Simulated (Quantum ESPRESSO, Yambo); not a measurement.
KCl (Sylvite), treated twice.

```xyz
2
Lattice="0.0000 3.1465 3.1465 3.1465 0.0000 3.1465 3.1465 3.1465 0.0000" Properties=species:S:1:pos:R:3 pbc="T T T"
K     0.0000    0.0000    0.0000
Cl    3.1465    3.1465    3.1465
```

The cell and positions come from the Crystallography Open Database and are kept as given unless a step says otherwise.

The first (Yambo, G0W0 on PBE, norm-conserving files, 4×4×4 mesh, 99 bands, screening to 122.5 eV, Godby-Needs plasmon pole) moved the gap on the mesh from 5.19 eV to 8.00 eV.

What gap does the second give (Yambo, evGW0 on PBE, norm-conserving files, 4×4×4 mesh, 99 bands, screening to 122.5 eV, Godby-Needs plasmon pole, carried to self-consistency)?

8.23 eV, that is +0.23 eV from the first. Updating the levels in G widens the gap a little.

Measured cost of this study's runs, whether or not they are used above (PBE, KCl, 2 atoms, cutoff 66 Ry), all on 4 MPI ranks of Arm Neoverse V1, shared host:

| program | run | k-mesh | bands | wall time |
| --- | --- | --- | --- | --- |
| Quantum ESPRESSO's pw.x | SCF | 6×6×6 | – | 5.4 s |
| Quantum ESPRESSO's pw.x | states at fixed density | 4×4×4 | 99 | 7 s |

Each time is that of one step. Some steps read the files of earlier runs, which need not all be listed here.

[Paths, hosts, dates, memory and timing lines, banners, echoed tables and standing remarks are left out of the program output.]

[Logs are printed without paths, hosts, clocks, repeated set-up lines and the standing remarks that a program may print on its own settings, such as how far it seeks lower states.]

[Runs of the session that timed out or met a known fault of the program may be left out.]

[Hosts, paths, dates, database ids (printed as entryN), source tags and the programs' standing remarks are cut or masked in the printed files.]

[This study's Quantum ESPRESSO runs used version 7.5.]
